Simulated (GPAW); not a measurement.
## Quasiparticle gap of GeSe (Pnma) in GPAW

Aim: the G0W0 gap of GeSe (Pnma) on PBE, step by step.

Method: PBE and many-body steps on it, plane waves, in GPAW 26.7.0.

The database entry behind the starting cell differs from later determinations by our own check (about 0.3 % short), so it need not match the best structure at ambient conditions.

### 1. Starting point

It takes space group Pnma (No. 62, orthorhombic). The conventional cell has a = 10.790 Å, b = 3.820 Å, c = 4.380 Å, α = 90.00°, β = 90.00°, γ = 90.00°. Nearest to Ge lie 3 Se at 2.54 to 2.58 Å. Nearest to Se lie 3 Ge at 2.54 to 2.58 Å. Farther neighbours and most contacts between anions are not listed.

Structure file:

```cif
data_structure
_symmetry_space_group_name_H-M 'Pnma'
_symmetry_Int_Tables_number 62
_cell_length_a 10.7900
_cell_length_b 3.8200
_cell_length_c 4.3800
_cell_angle_alpha 90.000
_cell_angle_beta 90.000
_cell_angle_gamma 90.000
_cell_volume 180.53
loop_
_atom_site_label
_atom_site_type_symbol
_atom_site_symmetry_multiplicity
_atom_site_Wyckoff_symbol
_atom_site_fract_x
_atom_site_fract_y
_atom_site_fract_z
_atom_site_occupancy
Ge1 Ge 4 c 0.12100 0.75000 0.89400 1
Se1 Se 4 c 0.85200 0.75000 0.49700 1
```

The cell and positions come from the Crystallography Open Database and are kept as given unless a step says otherwise.

### 2. Ground state

This step: GPAW 26.7.0; DFT, PBE, plane waves, PAW.

The ground-state density comes first.

Contents of run.py:

```python
import json
import numpy as np
from gpaw.mpi import world
from ase import Atoms
from gpaw import GPAW, PW, FermiDirac

atoms = Atoms(['Ge', 'Ge', 'Ge', 'Ge', 'Se', 'Se', 'Se', 'Se'],
    cell=[[10.7900000000, 0.0000000000, 0.0000000000],
      [0.0000000000, 3.8200000000, 0.0000000000],
      [0.0000000000, 0.0000000000, 4.3800000000]],
    scaled_positions=[[0.1210000000, 0.7500000000, 0.8940000000],
      [0.6210000000, 0.7500000000, 0.6060000000],
      [0.3790000000, 0.2500000000, 0.3940000000],
      [0.8790000000, 0.2500000000, 0.1060000000],
      [0.8520000000, 0.7500000000, 0.4970000000],
      [0.3520000000, 0.7500000000, 0.0030000000],
      [0.6480000000, 0.2500000000, 0.9970000000],
      [0.1480000000, 0.2500000000, 0.5030000000]],
    pbc=(True, True, True))
calc = GPAW(mode=PW(450),
    xc='PBE',
    kpts={'size': (2, 6, 6), 'gamma': True},
    occupations=FermiDirac(0.001),
    nbands=-10,
    convergence={'density': 1e-6, 'bands': -3},
    maxiter=100,
    txt='gs.txt')
atoms.calc = calc
res = {'energy': atoms.get_potential_energy()}
kpts = calc.get_ibz_k_points()
res['kpts'] = kpts
res['eigenvalues'] = [calc.get_eigenvalues(kpt=k) for k in range(len(kpts))]
res['n_electrons'] = calc.get_number_of_electrons()
calc.write('gs.gpw')

if world.rank == 0:
    with open('result.json', 'w') as f:
        json.dump(res, f, default=lambda x: x.tolist())
```

Started as:

```console
> mpirun -n 8 gpaw python run.py
```

Numbers of over 12 decimals in the logs are rounded to 6 here.

The program printed:

```text
__  _  _
 | _ |_)|_||  |
 |__||  | ||/\| - 26.7.0

Input parameters:
  mode=PW(ecut=450.000000),
  convergence={'density': 1e-06, 'bands': -3},
  kpts=MonkhorstPack(size=(2, 6, 6), gamma=True),
  maxiter=100,
  nbands=-10,
  occupations=Occupations(name='fermi-dirac', width=0.001, fixmagmom=False),
  xc=XC(name='PBE')
  [... matrices ...]
Diagonalizing LCAO Hamiltonian
Converting LCAO to pw mode
   .--------------------------.
  /|  Ge                      |
 * |               Se         |
 | |                      Se  |
 | | Se                       |
 | .--------Ge----------------.
 |/                      Ge  /
 *--------------------------*

Atoms  # Å, Bohr magnetons
|   | symbol |        x |        y |        z |    initial magnetic moments |
| 0 |     Ge | 1.305590 | 2.865000 | 3.915720 | ( 0.0000,  0.0000,  0.0000) |
| 1 |     Ge | 6.700590 | 2.865000 | 2.654280 | ( 0.0000,  0.0000,  0.0000) |
| 2 |     Ge | 4.089410 | 0.955000 | 1.725720 | ( 0.0000,  0.0000,  0.0000) |
| 3 |     Ge | 9.484410 | 0.955000 | 0.464280 | ( 0.0000,  0.0000,  0.0000) |
| 4 |     Se | 9.193080 | 2.865000 | 2.176860 | ( 0.0000,  0.0000,  0.0000) |
| 5 |     Se | 3.798080 | 2.865000 | 0.013140 | ( 0.0000,  0.0000,  0.0000) |
| 6 |     Se | 6.991920 | 0.955000 | 4.366860 | ( 0.0000,  0.0000,  0.0000) |
| 7 |     Se | 1.596920 | 0.955000 | 2.203140 | ( 0.0000,  0.0000,  0.0000) |

Unit cell  # Å
| periodic |         x |        y |        z |   lengths |    angles |
|      yes | 10.790000 | 0.000000 | 0.000000 | 10.790000 | 90.000000 |
|      yes |  0.000000 | 3.820000 | 0.000000 |  3.820000 | 90.000000 |
|      yes |  0.000000 | 0.000000 | 4.380000 |  4.380000 | 90.000000 |

Number of symmetries: 2
Symmetry operations  # r_c * U_cc + t_c -> r_c
|   | kind |            matrix            |
| 0 |  E   |  1, 0, 0,  0, 1, 0,  0, 0, 1 |
| 1 |  i   | -1, 0, 0,  0,-1, 0,  0, 0,-1 |

BZ-sampling:
  Number of BZ points: 72
  Number of IBZ points: 40

  Monkhorst-Pack size: [2, 6, 6]
  Monkhorst-Pack shift: [0.25, 0.083333, 0.083333]

K-points  # in reciprocal-cell coordinates
|     |                                coordinates |     weight |
|   0 | (  0.00000000,   0.00000000,   0.00000000) | 0.01388889 |
|   1 | (  0.00000000,   0.00000000,   0.16666667) | 0.02777778 |
|   2 | (  0.00000000,   0.00000000,   0.33333333) | 0.02777778 |
|   3 | (  0.00000000,   0.00000000,   0.50000000) | 0.01388889 |
|   4 | (  0.00000000,   0.16666667,  -0.33333333) | 0.02777778 |
|   5 | (  0.00000000,   0.16666667,  -0.16666667) | 0.02777778 |
|   6 | (  0.00000000,   0.16666667,   0.00000000) | 0.02777778 |
|   7 | (  0.00000000,   0.16666667,   0.16666667) | 0.02777778 |
|   8 | (  0.00000000,   0.16666667,   0.33333333) | 0.02777778 |
|   9 | (  0.00000000,   0.16666667,   0.50000000) | 0.02777778 |
| ... |                                            |            |
|  39 | (  0.50000000,   0.50000000,   0.50000000) | 0.01388889 |

Plane wave coefficients: 3940
Cutoff: 450.000000 eV

Spin-components: 1 (collinear spins)
Bands:           30
Projectors:      40
Spin-degeneracy: 2
Datatype:        complex128

  Storage: CPU
  Wave functions: 75_321_600 bytes (9_415_200 per core)
  Projectors: 67_789_440 bytes (8_473_680 per core)
  [... matrices ...]
Parallelization:
  kpt:    8
  domain: 1
  band:   1

Density:
  Valence electrons: 40.0
  Components: 1
  Grid points: [54 20 24]
  Charge: 0.0  # |e|

Potential:
  Grid points: [54 20 24]

species:
  Ge:
    name:    Germanium
    Z:       32.0
    valence: 4
    core:    28
    charge:  0.0  # [|e|]
    compensation charges:
      type: gauss
      rc: 0.32  # [Å]
      lmax: 2
    cutoffs:
      filter: 1.77  # [Å]
      core: 3.42  # [Å]
    projectors
    | kind |    occ | energy [eV] | rcut [Å] |
    |   4s |  2.000 |     -11.726 |    1.005 |
    |   4p |  2.000 |      -3.896 |    1.005 |
    |    s |        |      15.485 |    1.005 |
    |    p |        |      23.315 |    1.005 |
    |    d |        |       0.000 |    1.005 |

    Using partial waves for Ge as LCAO basis

  Se:
    name:    Selenium
    Z:       34.0
    valence: 6
    core:    28
    charge:  0.0  # [|e|]
    compensation charges:
      type: gauss
      rc: 0.27  # [Å]
      lmax: 2
    cutoffs:
      filter: 1.77  # [Å]
      core: 2.67  # [Å]
    projectors
    | kind |    occ | energy [eV] | rcut [Å] |
    |   4s |  2.000 |     -17.277 |    0.847 |
    |   4p |  4.000 |      -6.512 |    1.005 |
    |    s |        |       9.935 |    0.847 |
    |    p |        |      20.699 |    1.005 |
    |    d |        |       0.000 |    0.847 |

    Using partial waves for Se as LCAO basis

Reference energy: -492804.679932  # eV

eigensolver:
  PPCG
  Converge bands: -3
  niter=2

density mixing:
  MSR1-Mixer
  Pratt-step length: 0.05
  Maximum mixing coefficient: 0.75
  Old densities: 10
  SVD Regularization: 0.005
  Good broyden scale: 1.0
  Trust region scale: 1.0
  Backstep threshold: 4.0
  History deletion threshold: 6.0
  Fourier metric: weight=20.0, sigma=0.015

occupation numbers:
  Fermi-Dirac:
    width: 0.0010  # eV

poisson solver:
  ecut: 3600.000000  # eV

xc functional:
  name: PBE with 2 nearest neighbor stencil

Initialization done in: 2.675 s

convergence criteria:
- Maximum integral of absolute [dens]ity change: 1e-06 electrons / valence electron
- Maximum [total energy] change in last 3 cyles: 0.0005 eV / valence electron
- Maximum integral of absolute [eigenst]ate change: 4e-08 eV^2 / valence electron
maximum number of iterations: 100

SCF iterations
|iter     |     time |      energy | eigst |  dens |
|iter:   1|  |  -33.990334 | +0.03 |       |
|iter:   2|  |  -33.931255 | -1.51 | -1.11 |
|iter:   3|  |  -33.700128 | -2.02 | -1.14 |
|iter:   4|  |  -33.696212 | -2.97 | -1.69 |
|iter:   5|  |  -33.695908c| -3.90 | -2.37 |
|iter:   6|  |  -33.696299c| -3.90 | -2.80 |
|iter:   7|  |  -33.695836c| -4.23 | -2.87 |
|iter:   8|  |  -33.695845c| -5.71 | -3.42 |
|iter:   9|  |  -33.695846c| -6.77 | -3.93 |
|iter:  10|  |  -33.695846c| -7.24 | -4.89 |
|iter:  11|  |  -33.695846c| -7.88c| -5.36 |
|iter:  12|  |  -33.695846c| -8.36c| -5.80 |
|iter:  13|  |  -33.695846c| -9.14c| -6.38c|

Converged in 13 steps
SCF loop duration: 12.087 s (0.930 s/step)
Energy contributions relative to reference atoms: (reference = -492804.679932)
  [... matrices ...]
Energy contributions:
  Kinetic:          66.020214
  Coulomb:         -63.840095
  Zero:             -0.203211
  External:          0.000000
  Xc:              -35.672755
  Entropy:          -0.000000
  Spinorbit:         0.000000
  ----------------------------
  Free energy:     -33.695846
  Extrapolated:    -33.695846

dipole moment: (0.001499, 0.000531, 0.000608)  # |e|*Ang

Fermi level: 6.642
Eigenvalues  # (at kpt = [0.000, 0.000, 0.000])
| band index |      eig [eV] | occ [0-2] |
|          0 |        -8.516 |     2.000 |
|        ... |               |           |
|         12 |         2.700 |     2.000 |
|         13 |         3.160 |     2.000 |
|         14 |         4.069 |     2.000 |
|         15 |         4.250 |     2.000 |
|         16 |         4.783 |     2.000 |
|         17 |         5.030 |     2.000 |
|         18 |         5.306 |     2.000 |
|         19 |         6.042 |     2.000 |
|         20 |         6.763 |     0.000 |
[...]
|         24 |         9.175 |     0.000 |
|         25 |         9.588 |     0.000 |
|         26 |         9.609 |     0.000 |
|         27 |        10.396 |     0.000 |
|        ... |               |           |
|         29 |        11.530 |     0.000 |

Gap: 0.625 eV
Transition (v -> c):
  (s=0, k=2, n=19, [0.00, 0.00, 0.33]) -> (s=0, k=0, n=20, [0.00, 0.00, 0.00])
Direct/indirect transitions are different
Direct gap: 0.720 eV
Transition at: (s=0, k=0, n=19, [0.00, 0.00, 0.00])
# Writing to gs.gpw (mode='')
  [... matrices ...]
```

Elapsed: 17 s, on 8 MPI ranks of Intel Xeon Platinum 8259CL at 2.50GHz (Skylake/Cascade Lake), shared host; peak memory 1.6 GiB.

Numbers from this step:

```
total energy               : -33.70 eV
gap                        : 0.6254 eV
k of the valence top       : 0, 0, 0.3333
k of the conduction bottom : 0, 0, 0
least direct gap           : 0.7203 eV
```

The gap is indirect, with the least direct gap 0.09 eV higher.

### 3. Empty states on the mesh, 2×4×4 mesh, 419 bands

The sums over transitions need many empty states on a uniform mesh; this step solves for them.

Contents of run.py:

```python
import json
import numpy as np
from gpaw.mpi import world
from gpaw import GPAW

calc = GPAW('gs.gpw').fixed_density(kpts={'size': (2, 4, 4), 'gamma': True},
    parallel={'domain': 1, 'band': 1},
    txt='nscf.txt')
calc.diagonalize_full_hamiltonian(nbands=419)
calc.write('full.gpw', mode='all')
res = {}
kpts = calc.get_ibz_k_points()
res['kpts'] = kpts
res['eigenvalues'] = [calc.get_eigenvalues(kpt=k) for k in range(len(kpts))]
res['n_electrons'] = calc.get_number_of_electrons()

if world.rank == 0:
    with open('result.json', 'w') as f:
        json.dump(res, f, default=lambda x: x.tolist())
```

Started as:

```console
> mpirun -n 8 gpaw python run.py
```

The program printed:

```text
Diagonalizing LCAO Hamiltonian
Converting LCAO to pw mode
convergence criteria:
- Maximum integral of absolute [eigenst]ate change: 4e-08 eV^2 / valence electron
maximum number of iterations: 100

SCF iterations
|iter     |     time |      energy | eigst |  dens |
|iter:   1|  |             | +0.04 |       |
|iter:   2|  |             | -1.54 |       |
|iter:   3|  |             | -2.45 |       |
[...]
|iter:  11|  |             | -6.74 |       |
|iter:  12|  |             | -7.21 |       |
|iter:  13|  |             | -7.54c|       |
SCF steps: 13
  __  _  _
 | _ |_)|_||  |
 |__||  | ||/\| - 26.7.0

Input parameters:
  mode=PW(ecut=450.000000),
  convergence={'density': 1e-06, 'bands': -3},
  gpts=array([54, 20, 24]),
  kpts=MonkhorstPack(size=(2, 4, 4), gamma=True),
  maxiter=100,
  nbands=30,
  occupations=Occupations(name='fermi-dirac', width=0.001, fixmagmom=False),
  parallel={'domain': 1, 'band': 1},
  xc=XC(name='PBE')
Matrix size: 3923x3923
# Writing to full.gpw (mode='all')
  [... matrices ...]

timing:  # [seconds]
  Total: 123.505  # ━━━━━━━━━━━━━━━━━━━━━━━━━━━━━━━━━━━━━━━━━━━━━━━━━━━━━━━━━
```

Run time: 2.2 min. Hardware: 8 MPI ranks; peak memory 11 GiB.

Numbers from this step:

```yaml
gap: 0.7203 eV
k_of_the_valence_top: 0, 0, 0
k_of_the_conduction_bottom: 0, 0, 0
least_direct_gap: 0.7203 eV
k_points_computed: 20
lowest_point_of_the_top_converged_band_above_the_valence_top: 87.1071 eV
```

On this mesh the gap is 0.720 eV. The earlier step found 0.625 eV, so this mesh misses an edge.

### 4. Screening and self-energy, 2×4×4 mesh, 190 bands, screening to 60 eV

G0W0 replaces the xc potential by the self-energy, built once from these orbitals. Only a window of levels is corrected, while the sums run over the empty bands that the input names.

This step: G0W0 on PBE, plane waves, PAW.

Contents of run.py:

```python
import json
import numpy as np
from gpaw.mpi import world
from gpaw.response.g0w0 import G0W0

gw = G0W0('full.gpw',
    filename='gw',
    kpts=[0],
    bands=(18, 22),
    ecut=60,
    nbands=190,
    integrate_gamma='WS',
    ppa=True)
gw.calculate()
res = {mode: {k: v for k, v in r.items() if k != 'sigma_eskwn'}
       for mode, r in gw.all_results.items()}

if world.rank == 0:
    with open('result.json', 'w') as f:
        json.dump(res, f, default=lambda x: x.tolist())
```

Started as:

```console
> mpirun -n 8 gpaw python run.py
```

The program printed:

```text
Using integrator: PointIntegrator
FrequencyGridDescriptor(from 0.000+0.000j to 0.000+27.211j eV, 2 points)
Nonperiodic BCs:  [False False False]
Using integrator: PointIntegrator
FrequencyGridDescriptor(from 0.000+0.000j to 0.000+27.211j eV, 2 points)
Nonperiodic BCs:  [False False False]
  ___  _ _ _
 |   || | | |
 | | || | | |
 |__ ||_____|
 |___|

BZ k-points: Symmetries present (total): 2

  [... matrices ...]
32 k-points: 2 x 4 x 4 Monkhorst-Pack grid + [1/4,1/8,1/8]
20 k-points in the irreducible part of the Brillouin zone
       k-points in crystal coordinates                weights
   0:     0.00000000    0.00000000    0.00000000          1/32
   1:     0.00000000    0.00000000    0.25000000          2/32
   2:     0.00000000    0.00000000    0.50000000          1/32
   3:     0.00000000    0.25000000   -0.25000000          2/32
   4:     0.00000000    0.25000000    0.00000000          2/32
   5:     0.00000000    0.25000000    0.25000000          2/32
   6:     0.00000000    0.25000000    0.50000000          2/32
   7:     0.00000000    0.50000000    0.00000000          1/32
   8:     0.00000000    0.50000000    0.25000000          2/32
   9:     0.00000000    0.50000000    0.50000000          1/32
          ...
  19:     0.50000000    0.50000000    0.50000000          1/32

Distributing spins, k-points and bands (1 x 1 x 4) over 8 processes
Number of blocks: 1

Quasi particle states:
k-points (IBZ indices): [0]
Band range: (18, 22)
  [... matrices ...]
Computational parameters:
Plane wave cut-off: 60 eV
Number of bands: 190
Coulomb cutoff: None
Broadening: 0.1 eV

fxc modes: GW
Kernel: RPA
Using Godby-Needs plasmon-pole approximation:
  Fitting energy: i*E0, E0 = 1.000 Hartree
Summing all q:

Calculating screened Coulomb potential
No Coulomb truncation
FrequencyGridDescriptor(from 0.000+0.000j to 0.000+27.211j eV, 2 points)
Removing empty qpoint cache files...

Calculating chi0 body with:
    Ground state adapter containing:
    Number of spins: 1
    Number of kpoints: 32
    Number of irreducible kpoints: 20
    Number of completely occupied states: 20
    Number of partially occupied states: 20
    Occupied states memory: 7.91015625 M / cpu

    Linear response parametrization:
    q_c: [0.0, 0.0, 0.0]
    Number of frequency points: 2
    Planewave cutoff: 60.0
    Number of bands: 190
    Number of planewaves: 189
    Broadening (eta): 1e-06
    comm.size: 8
    kncomm.size: 8
    blockcomm.size: 1

    Memory estimate of potentially large arrays:
        chi0_wGG: 1.090118 M / cpu
Integrating chi0 body.

Symmetries of q_c:
    Direct symmetries (Uq -> q): 2
    Indirect symmetries (TUq -> q): 0
In total 2 allowed symmetries.

  [... matrices ...]
20 groups of equivalent kpoints. 37.5% reduction.

Integral kind: response function
Integrating chi0 head and wings.

Symmetries of q_c:
    Direct symmetries (Uq -> q): 2
    Indirect symmetries (TUq -> q): 0
In total 2 allowed symmetries.

  [... matrices ...]
20 groups of equivalent kpoints. 37.5% reduction.

Integral kind: response function wings

Calculating chi0 body with:
    Ground state adapter containing:
    Number of spins: 1
    Number of kpoints: 32
    Number of irreducible kpoints: 20
    Number of completely occupied states: 20
    Number of partially occupied states: 20
    Occupied states memory: 7.91015625 M / cpu

    Linear response parametrization:
[... the further q-points ...]

Results:
f:      Occupation numbers
eps:     KS-eigenvalues [eV]
vxc:     KS vxc [eV]
exx:     Exact exchange [eV]
sigma:   Self-energies [eV]
dsigma:  Self-energy derivatives
Z:       Renormalization factors
qp:      QP-energies [eV]

k-point 0 (0): (0.000, 0.000, 0.000)                GW
band       f     eps     vxc     exx   sigma  dsigma       Z      qp
                                                                   GW
  18   1.000   5.306 -14.302 -16.187   1.794  -0.287   0.777   5.236
  19   1.000   6.042 -15.063 -16.396   1.415  -0.280   0.781   6.106
  20   0.000   6.763 -12.058  -8.660  -3.030  -0.261   0.793   7.055
  21   0.000   8.770 -11.814  -7.857  -3.647  -0.264   0.791   9.015
```

Run time: 2.4 min. Hardware: 8 MPI ranks; peak memory 3.2 GiB; 19 min of CPU time.

This step gave:

```
G0W0 gap on the points computed              : 0.9491 eV
least direct G0W0 gap on the computed points : 0.9491 eV
Z at the valence top                         : 0.7813
Z at the conduction bottom                   : 0.7928
starting gap on the mesh                     : 0.7203 eV
k of the valence top                         : 0, 0, 0
k of the conduction bottom                   : 0, 0, 0
```

The gap on the mesh goes from 0.72 eV to 0.95 eV, a correction of +0.23 eV. The start differs from the 0.63 eV found before because the two sample other k points.

Limits: finite bands, cutoff and mesh; no spin-orbit coupling; coarse k mesh. v1 is the top filled band, c1 the lowest empty one. Levels before and after the correction, in eV, zero at the valence-band top of each column:

|  | conduction bottom | valence top |
| --- | --- | --- |
| Kohn-Sham | 0.72 | 0.00 |
| G0W0 | 0.95 | 0.00 |

|  | level | energy (eV) |
| --- | --- | --- |
| Kohn-Sham | Γ v2 | -0.736 |
| Kohn-Sham | Γ v1 | 0.000 |
| Kohn-Sham | Γ c1 | 0.720 |
| Kohn-Sham | Γ c2 | 2.727 |
| G0W0 | Γ v2 | -0.870 |
| G0W0 | Γ v1 | 0.000 |
| G0W0 | Γ c1 | 0.949 |
| G0W0 | Γ c2 | 2.909 |

### 5. Where the time went

Times are wall times on 8 MPI ranks of Intel Xeon Platinum 8259CL at 2.50GHz (Skylake/Cascade Lake), shared host, good to a factor of about two.

| step | time | share | memory (GiB) |
| --- | --- | --- | --- |
| ground state | 17 s | 6 % | 1.6 |
| empty states on the mesh | 2.2 min | 45 % | 11 |
| screening and self-energy | 2.4 min | 49 % | 3.2 |

### 6. Results

| Quantity | Value |
| --- | --- |
| PBE gap | 0.63 eV, indirect |
| G0W0 gap on the mesh | 0.95 eV |
| G0W0 gap over the zone (rigid shift) | 0.85 eV |
| GW settings | 2×4×4 mesh, 190 bands, screening to 60 eV, Godby-Needs plasmon pole |
| known limits | not at the basis limit; no spin-orbit coupling; coarse k mesh |

**Reading.** G0W0 moves the gap on the mesh from 0.72 eV to 0.95 eV (+0.23 eV), with Z of 0.78 and 0.79 at the edges. The mesh misses the band edges by 0.09 eV in all; a rigid shift gives 0.85 eV for the zone. Only 1 of the mesh's irreducible points was corrected, so a valley elsewhere could overtake. Bands and cutoff are finite, so the gap is not at the basis limit. The miss can reach some tenths of an eV and take either sign; the mesh is an error of its own. These stock PAW sets were not made for GW; the filled d or f shell of Ge and Se lies in the frozen core, which bears on start and correction. In the G0W0 run levels were corrected at 1 k point alone, so a gap called «on the mesh» is the least over those, and an edge elsewhere would be missed. A denser mesh or path gives a starting gap of 0.63 eV: the GW mesh misses a band edge, so its gaps are not the fundamental one. The 2×4×4 mesh is coarse for this cell, which bears on the long-range parts of exchange and screening. The many-body steps are scalar-relativistic: spin-orbit coupling is not in them.

[Paths, hosts, dates, memory and timing lines, banners, echoed tables and standing remarks are left out of the program output.]

[Logs are printed without paths, hosts, clocks, repeated set-up lines and the standing remarks that a program may print on its own settings, such as how far it seeks lower states.]

[Runs of the session that timed out or met a known fault of the program may be left out.]

[Hosts, paths, dates, database ids (printed as entryN), source tags and the programs' standing remarks are cut or masked in the printed files.]
